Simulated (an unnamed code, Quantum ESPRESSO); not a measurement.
# TlBr (Pm-3m): Raman and infrared activity, part 3 of 3

Which lines does TlBr (Pm-3m) show in Raman and infrared spectra?

Quantum ESPRESSO 8.0 development, patched; DFT LDA, scalar-relativistic, plane waves, PseudoDojo norm-conserving pseudopotentials.

So far, highest optical zone-centre mode (no LO-TO term) (cm⁻¹): step 6 (zone-centre analysis) 47.2. The relaxed cell has a = 3.839 Å (conventional setting).

**8. Sum rules set otherwise (asr crystal)**

The rule can be imposed in more than one way; the choices should agree where the raw error is small.

Input file dynmat.in:

```
&INPUT
  fildyn = 'g.dyn'
  asr    = 'crystal'
  fileig = 'dynmat.eig'
  lperm  = .true.
/
```

The run is started by

```bash
> dynmat.x -in dynmat.in > dynmat.out
```

Log:

```text
[banner, memory and clock lines left out]
Program DYNMAT v.8.0dev

     Reading Dynamical Matrix from file g.dyn
     ...Force constants read
     ...epsilon and Z* read
     ...Raman cross sections read
     Acoustic Sum Rule: || Z*(ASR) - Z*(orig)|| =    5.521994E-02
     Acoustic Sum Rule: ||dyn(ASR) - dyn(orig)||=    4.488778E-05
     A direction for q was not specified:TO-LO splitting will be absent

     Polarizability (A^3 units)
     multiply by 0.307246 for Clausius-Mossotti correction (not under assume_isolated = 'mt')
        30.445270    0.000000    0.000000
         0.000000   30.445270    0.000000
         0.000000    0.000000   30.445270

     IR activities are in (D/A)^2/amu units

# mode   [cm-1]    [THz]      IR
    1     -0.00   -0.0000    0.0000
    2      0.00    0.0000    0.0000
    3      0.00    0.0000    0.0000
    4     47.14    1.4133    1.9597
    5     47.14    1.4133    1.9597
    6     47.14    1.4133    1.9597

Electronic dielectric permittivity tensor (relative, adimensional)
         7.764170    0.000000    0.000000
         0.000000    7.764170    0.000000
         0.000000    0.000000    7.764170

 ... with zone-center polar mode contributions
        41.012739    0.000000    0.000000
         0.000000   41.012739    0.000000
         0.000000    0.000000   41.012739
```

Read from the output:

| Item | Value |
| --- | --- |
| highest optical zone-centre mode (no LO-TO term) | 47.14 cm⁻¹ |
| lowest optical zone-centre mode | 47.14 cm⁻¹ |
| mean static dielectric constant | 41.01 |

Zone-centre frequencies as printed; negative means imaginary. Modes:

```
mode  frequency (cm⁻¹)
   1                 0
   2                 0
   3                 0
   4             47.14
   5             47.14
   6             47.14
```

Against the first rule no mode moves by more than 0.1 cm⁻¹.

**9. The LO-TO splitting (1 0 0)**

A longitudinal polar mode sets up a macroscopic field that stiffens it; the term hangs on the direction from which q goes to zero.

Input file dynmat.in:

```
&INPUT
  fildyn = 'g.dyn'
  asr    = 'simple'
  fileig = 'dynmat.eig'
  q(1)   = 1.0
  q(2)   = 0.0
  q(3)   = 0.0
/
```

The run is started by

```bash
> dynmat.x -in dynmat.in > dynmat.out
```

Log:

```text
[banner, memory and clock lines left out]
Program DYNMAT v.8.0dev

     Reading Dynamical Matrix from file g.dyn
     ...Force constants read
     ...epsilon and Z* read
     ...Raman cross sections read

     Polarizability (A^3 units)
     multiply by 0.307246 for Clausius-Mossotti correction (not under assume_isolated = 'mt')
        30.445270    0.000000    0.000000
         0.000000   30.445270    0.000000
         0.000000    0.000000   30.445270

     IR activities are in (D/A)^2/amu units

# mode   [cm-1]    [THz]      IR
    1     -0.00   -0.0000    0.0000
    2     -0.00   -0.0000    0.0000
    3     -0.00   -0.0000    0.0000
    4     47.16    1.4138    1.9597
    5     47.16    1.4138    1.9597
    6    108.36    3.2485    1.9597
```

Read from the output:

| Property | Result |
| --- | --- |
| highest mode moved by the LO-TO term | 108.4 cm⁻¹ |

Zone-centre frequencies as printed; negative means imaginary. Modes:

```
mode  frequency (cm⁻¹)
   1                 0
   2                 0
   3                 0
   4             47.16
   5             47.16
   6             108.4
```

The field moves one mode, from 47 to 108 cm⁻¹; the others stay.

**10. Cross-check with the unnamed code**

The same cell goes through another code at the same cutoff. The files are of one family, but the unnamed code's library holds files of its own making for some heavy elements, so those for Tl may differ. Its k mesh is centred on Γ.

This step: DFT LDA, scalar-relativistic, plane waves, norm-conserving pseudopotentials of its library (PseudoDojo's, some remade) (unnamed code).

Input file input.yaml:

```yaml
crystal:
  lattice:
    - [3.838590013, 0.0, 0.0]
    - [0.0, 3.838590013, 0.0]
    - [0.0, 0.0, 3.838590013]
  atoms:
    - { symbol: Tl, position: [0.0, 0.0, 0.0] }
    - { symbol: Br, position: [0.5, 0.5, 0.5] }
kpoints:
  mp_grid: { grid: [6, 6, 6] }
hamiltonian:
  xc: lda
  pseudopotentials: { kind: nc, accuracy: standard }
scf:
  occupations: { method: fixed }
output:
  eigenvalues: true
basis:
  ecutwfc: 843.553
phonons:
  method: dfpt
  dielectric: true
  rigid_motions: translations
  raman: true
```

The run is started by

```bash
> dft run input.yaml --threads 2 --pin off --max-ram 4096MiB --backend cpu --events-out ev --progress --plain --runs-dir out
```

Log:

```text
Engine: dft, x86_64-unknown-linux-gnu
Pseudopotentials: kind: nc
Pseudopotential: Tl, nc, valence charge 13, recommended cutoff 843.552974 eV (normal), Tl.nc.paw (PseudoDojo's, or run here from an input of PseudoDojo's; its table is named by hamiltonian.pseudopotentials.accuracy)
Pseudopotential: Br, nc, valence charge 7, recommended cutoff 598.650497 eV (normal), Br.nc.paw (PseudoDojo's, or run here from an input of PseudoDojo's; its table is named by hamiltonian.pseudopotentials.accuracy)
Functional definition: SPW92
  exchange = slater_x
  correlation = pw_c
Crystal: 2 atoms, lattice volume = 56.561 Å³
Basis set: ecut = 843.553 eV, 3119 PW (Γ), exchange–correlation on 80×80×80 points (8 copies of the dense FFT grid, shifted against one another)
Bands: 14, of which v1, the nominal top of the filled ones, is band 10 counted from 1 (9 counted from 0)
Symmetry: 48 space group operations
k-points: 40 of 216 (irreducible under 8 space group operations, time reversal used)
Non-local potential: Tl, projectors of the file, l = 0: 2, l = 1: 2, l = 2: 2
Non-local potential: Br, projectors of the file, l = 0: 2, l = 1: 2, l = 2: 2
Initial density: superposition of atomic densities (chi_scale 0.1, normalization cell, long waves kept (reshape's long-wave potential 0.00 eV rms))
Initial wavefunctions: pseudopotential atomic-orbital guess
Functional: x = slater, c = lda
SCF iter   1: F=—  HF=-2082.495916 eV  |F-HF|=—  |Δ(HF+E_count)|=         —  Δρ=3.44e-2  dr2=1.26e0  ethr=3.10e-3  ⟨swp⟩=5.0  Hψ=2987  notcnv=0  defer=70
preconditioner: auto → none  [insulator: Δε(μ)=0.957 eV  Ē_g=13.710 eV  n_scr=6 (ndim 8)  ℏωp=22.1 eV  f_vac=0.000  ε∞_Penn≈3.6]
SCF iter   2: F=—  HF=-2082.049611 eV  |F-HF|=—  |Δ(HF+E_count)|=   4.46e-1  Δρ=1.01e-2  dr2=9.61e-2  ethr=3.10e-3  ⟨swp⟩=3.0  Hψ=1421  notcnv=0  defer=73
SCF iter   3: F=—  HF=-2082.016789 eV  |F-HF|=—  |Δ(HF+E_count)|=   3.28e-2  Δρ=2.91e-3  dr2=3.22e-3  ethr=4.81e-4  ⟨swp⟩=2.5  Hψ=1324  notcnv=0  defer=74
SCF iter   4: F=—  HF=-2082.016129 eV  |F-HF|=—  |Δ(HF+E_count)|=   6.60e-4  Δρ=6.14e-4  dr2=1.42e-4  ethr=1.61e-5  ⟨swp⟩=2.9  Hψ=838  notcnv=0  defer=74
SCF iter   5: F=—  HF=-2082.016121 eV  |F-HF|=—  |Δ(HF+E_count)|=   8.09e-6  Δρ=5.85e-5  dr2=1.50e-6  ethr=7.10e-7  ⟨swp⟩=2.1  Hψ=894  notcnv=0  defer=63
SCF iter   6: F=—  HF=-2082.016121 eV  |F-HF|=—  |Δ(HF+E_count)|=   7.65e-7  Δρ=1.59e-5  dr2=1.08e-7  ethr=7.50e-9  ⟨swp⟩=2.0  Hψ=924  notcnv=0  defer=13
SCF iter   7: F=—  HF=-2082.016121 eV  |F-HF|=—  |Δ(HF+E_count)|=   3.75e-8  Δρ=6.50e-6  dr2=1.83e-8  ethr=5.39e-10  ⟨swp⟩=2.2  Hψ=823  notcnv=0  defer=13
SCF iter   8: F=-2082.016121 eV  HF=-2082.016121 eV  |F-HF|=3.91e-11  |Δ(HF+E_count)|=   8.50e-9  Δρ=2.18e-7  dr2=4.75e-11  ethr=1.00e-12  ⟨swp⟩=10.7  Hψ=4960  notcnv=0
SCF 1 converged in 8 iterations: F = -2082.016121 eV  dr2 = 4.75e-11
DFPT response loops at Γ: preconditioner auto → none (the input reference at scf.mixing.eps_inf says where Resta's filter doesn't serve); β = 0.50; Broyden in place of MSR1
── the response to a field inside a basis, on 10×10×10 k-points: an SCF that follows is theirs, and a resumed run solves both again ──
Bands: 11, of which v1, the nominal top of the filled ones, is band 10 counted from 1 (9 counted from 0)
k-points: 35
Initial density: handed on by an earlier stage of this run
Initial wavefunctions: pseudopotential atomic-orbital guess (no wavefunctions were taken with the density)
Eigensolver: Dense (35 Hₖ)
SCF iter   1: F=—  HF=-2082.015411 eV  |F-HF|=—  |Δ(HF+E_count)|=         —  Δρ=9.67e-5  dr2=4.54e-6  ethr=1.00e-1
preconditioner: auto → none  [insulator: Δε(μ)=1.480 eV  Ē_g=10.930 eV  n_scr=6 (ndim 8)  ℏωp=22.1 eV  f_vac=0.000  ε∞_Penn≈5.1]
SCF iter   2: F=—  HF=-2082.015410 eV  |F-HF|=—  |Δ(HF+E_count)|=   5.13e-7  Δρ=4.63e-5  dr2=3.91e-7  ethr=2.27e-8
SCF iter   3: F=—  HF=-2082.015410 eV  |F-HF|=—  |Δ(HF+E_count)|=   8.19e-8  Δρ=2.41e-5  dr2=6.94e-8  ethr=1.95e-9
SCF iter   4: F=—  HF=-2082.015410 eV  |F-HF|=—  |Δ(HF+E_count)|=   6.98e-8  Δρ=6.43e-6  dr2=5.99e-9  ethr=3.47e-10
SCF iter   5: F=-2082.015410 eV  HF=-2082.015410 eV  |F-HF|=1.28e-10  |Δ(HF+E_count)|=   4.53e-9  Δρ=9.19e-7  dr2=9.50e-11  ethr=2.99e-11
SCF 1 converged in 5 iterations: F = -2082.015410 eV  dr2 = 9.50e-11
DFPT response loops at Γ: mixed as the last ones told, above
DFPT response loops at Γ: mixed as the last ones told, above
WARN: field response: ε∞ stands inside a basis, on 10×10×10 points; the force constants stand on the 6×6×6 k-mesh, whose period is 8.96 times the interband length at k = (0.0000, 0.0000, -0.5000), direct gap 1.370 eV, under 14: take them and everything formed from them as unconverged, and compare with a denser kpoints.mp_grid
SCF converged after 8 iterations
Free energy (F): -2082.016121 eV
Harris-Foulkes:  -2082.016121 eV  (|F-HF|=3.91e-11)
Internal energy: -2082.016121 eV  (E = F + TS)
E sigma→0 (E₀):  -2082.016121 eV
Fermi energy:    6.567526 eV
--- Per-component energies (eV) ---
  E_band       = -20.082062
  E_kinetic    = 972.811788
  E_local      = -1095.046810  (includes V_loc(G=0)·N_el)
  E_nonlocal   = -223.386170
  E_hartree    = 353.863508
  E_xc         = -656.361228
  E_vxc        = -382.187659  (∫ρ·V_xc dr)
  E_ewald      = -1433.897209
  E_smearing   = -0.000000  (= −TS)
  E_closure    = 0.000000  (closes the sum)
  Σ components = -2082.016121   (vs F -2082.016121, Δ=0.00e0)
--- Band table (eV; the first three rows and the last of 40) ---
  k-point 0: bands = [... 6 lower, 1.4761, 4.7747, 4.7747, 4.7747, 13.1345, 13.1345, 14.0223, 14.0223]
  k-point 1: bands = [... 6 lower, 1.1257, 4.9228, 4.9228, 5.0093, 11.7291, 13.2997, 13.5278, 13.5278]
  k-point 2: bands = [... 6 lower, 0.4919, 5.2480, 5.2480, 5.7292, 9.3968, 12.5845, 12.5845, 13.7353]
  k-point 39: bands = [... 6 lower, 3.6859, 4.1053, 4.1053, 4.1053, 8.0592, 8.0592, 8.0592, 19.8500]
--- Phonons (Γ-DFPT): 2 representative perturbations + reference, on 40 of 216 k-points (Σ response iterations 6) ---
  k mesh reduced under 8 symmetry operations, with k and −k counted as one. Each operation leaves every solved perturbation unchanged. A smaller set is not considered because the run solves the response to a homogeneous field
  ASR residual: 3.452e-4 → 0.000e0 eV/Å²; symmetrization residual: 5.243e-6 eV/Å²
  ASR residual per site (eV/Å²): 3.45e-4 5.44e-5
  Γ frequencies (cm⁻¹): 0.00 0.00 0.00 47.16 47.16 47.16
  ε∞ (high-frequency dielectric tensor):
        7.165005    -0.000000     0.000000
       -0.000000     7.165005     0.000000
        0.000000     0.000000     7.165005
  ε⁰ (static dielectric tensor: ions relaxed, cell fixed):
       40.934837     0.000000    -0.000000
        0.000000    40.934837    -0.000000
       -0.000000    -0.000000    40.934837
  ε⁰ − ε∞ (ionic part):
       33.769833     0.000000    -0.000000
        0.000000    33.769833    -0.000000
       -0.000000    -0.000000    33.769833
  softest optical mode at Γ: 47.16 cm⁻¹; the repairs (sum rule, projections) moved no ω² at Γ by more than (0.75 cm⁻¹)²
  Born effective charges Z* (e; rows j = field, columns β = displacement):
    site 0:
         2.22672    0.00000    0.00000
        -0.00000    2.22672    0.00000
         0.00000    0.00000    2.22672
    site 1:
        -2.22672   -0.00000    0.00000
         0.00000   -2.22672    0.00000
         0.00000   -0.00000   -2.22672
  Z* charge neutrality: 2.049e-5 e pre-enforcement
  solved inside a basis spanned on kpoints, on 10×10×10 k-points transformed towards the longest dipole: ε∞ is read to err by 2.6e-2, Z* by 1.4e-2 e (field_mesh: kpoints solves on kpoints); Z* is corrected for what the basis lacks
  Raman tensors (in the event stream and the table raman_tensors.tsv): an entry may err by 9.3e-3 Å², one of the second-order susceptibility by 6.6e-19 pm/V (basis, points and sum rule); their sum over the sites missed zero by 2.287e-20 Å² ahead of its enforcement
  optical modes at Γ without the LO–TO term, one row a degenerate level:
      ω (cm⁻¹)  modes    IR ((D/Å)²/amu)  static Raman (Å⁴/amu)  depolarisation
         47.16      3             5.9740                 0.0000               —
  optical modes at Γ + LO–TO along q̂ = [1.0000, 0.0000, 0.0000]:
      ω (cm⁻¹)  modes    IR ((D/Å)²/amu)  static Raman (Å⁴/amu)  depolarisation
         47.16      2             3.9826                 0.0000               —
        112.71      1             1.9913                 0.0000               —
  optical modes at Γ + LO–TO along q̂ = [0.0000, 1.0000, 0.0000]:
      ω (cm⁻¹)  modes    IR ((D/Å)²/amu)  static Raman (Å⁴/amu)  depolarisation
         47.16      2             3.9826                 0.0000               —
        112.71      1             1.9913                 0.0000               —
  optical modes at Γ + LO–TO along q̂ = [0.0000, 0.0000, 1.0000]:
      ω (cm⁻¹)  modes    IR ((D/Å)²/amu)  static Raman (Å⁴/amu)  depolarisation
         47.16      2             3.9826                 0.0000               —
        112.71      1             1.9913                 0.0000               —
```

It took 57 s on 2 threads; peak memory 0.77 GiB.

Read from the output:

```yaml
sum_rule_residual_before_enforcement: 3.45e-4 eV/Å²
miss_of_the_charge_sum_rule: 2.05e-5 e
estimated_error_of_the_dielectric_tensor: 0.02552
estimated_error_of_the_born_charges: 0.01419 e
highest_optical_zone_centre_mode_no_lo_to_term: 47.16 cm⁻¹
lowest_optical_zone_centre_mode: 47.16 cm⁻¹
mean_high_frequency_dielectric_constant: 7.165
largest_born_charge_in_size_third_of_the_trace: 2.227 e
mean_static_dielectric_constant: 40.93
highest_mode_moved_by_the_lo_to_term: 112.7 cm⁻¹
```

Transverse modes. Infrared lines, with heights relative to the strongest:

```
position (cm⁻¹)  label  IR intensity ((D/Å)²/amu), degenerate modes summed, relative
             47    T1u                                                           100
```

The log warns that the force constants on this k mesh are to be taken as unconverged.

**11. Side by side: QE PseudoDojo and the unnamed code, library NC**

Worked out from the results:

```yaml
root_mean_square_difference: 0 cm⁻¹
largest_difference: 0 cm⁻¹
```

Frequencies side by side, by row:

```
q (reciprocal lattice)  mode  QE PseudoDojo (cm⁻¹)  unnamed, library NC (cm⁻¹)
                 0 0 0     1                     0                          0
                 0 0 0     2                     0                          0
                 0 0 0     3                     0                          0
                 0 0 0     4                 47.16                      47.16
                 0 0 0     5                 47.16                      47.16
                 0 0 0     6                 47.16                      47.16
```

The two runs side by side. Further quantities:

```
                                                                               quantity  QE PseudoDojo  unnamed, library NC
                                                                                mean ε∞          7.764               7.165
largest Born charge in size (e; the first before, the second after the charge sum rule)          2.232               2.227
                                                       summed IR intensity ((D/Å)²/amu)          5.879               5.974
```

At the zone centre the largest difference (acoustic modes at Γ apart) is 0.02 % of the highest mode; ε∞ differs by 8.4 %.

**12. What came out**

| Item | Value |
| --- | --- |
| space group after relaxation | Pm-3m |
| volume per atom | 28.3 Å³ |
| gap on the k-mesh | 1.37 eV |
| highest optical zone-centre mode (no LO-TO term) | 47.2 cm⁻¹ |
| highest mode moved by the LO-TO term (probably not converged in the k mesh) | 108.4 cm⁻¹ |
| mean high-frequency dielectric constant (probably not converged in the k mesh) | 7.76 |
| largest Born charge in size (third of the trace) (probably not converged in the k mesh) | 2.23 e |
| mean static dielectric constant (probably not converged in the k mesh) | 41.0 |
| imaginary optical modes at the zone centre (no q mesh in this session) | none |
| largest difference from the unnamed code, library NC | 0 cm⁻¹ |

No mode is Raman active in this structure; the strongest infrared line lies at 47 cm⁻¹. At the LDA level the optical modes of TlBr (Pm-3m) at the zone centre (no LO-TO term) lie at 47 cm⁻¹. Along the directions run, the highest mode that the macroscopic field moves lies at 108 cm⁻¹. Lattice motion raises the mean dielectric constant from 7.764 to 40.99. ε∞, the Born charges and what follows from them are probably not converged in the k mesh. The Lyddane-Sachs-Teller relation holds: (ωLO/ωTO)² is 5.28 and ε₀/ε∞ is 5.28. QE PseudoDojo and the unnamed code, library NC agree to 0.01 cm⁻¹ (0.02 % of the highest mode compared) on all solved modes but the acoustic ones at Γ, without the LO-TO term. The highest LO mode, which hangs on the field response, is 108 against 113 cm⁻¹. The mean ε∞ is 7.764 against 7.165: the first is summed on the ground state's k mesh, while the unnamed code refines the mesh of its field response, and the potentials differ. These are harmonic frequencies at zero temperature: anharmonic shifts and linewidths and thermal expansion are left out. Spin-orbit coupling is left out, which can matter for the heavy elements here. The unnamed code's log warns that force constants on this k mesh are to be taken as unconverged, an error that the frequencies of both programs share. The build is a development version in which the Raman tensors of release 7.5 are mended; dynmat.x leaves out the electro-optic term of LO lines.

[Host names and launcher messages were left out of these logs when they were recorded.]

[Logs are printed without paths, hosts, clocks, repeated set-up lines and the standing remarks that a program may print on its own settings, such as how far it seeks lower states.]

[Hosts, paths, dates, database ids (printed as entryN), source tags and the programs' standing remarks are cut or masked in the printed files.]
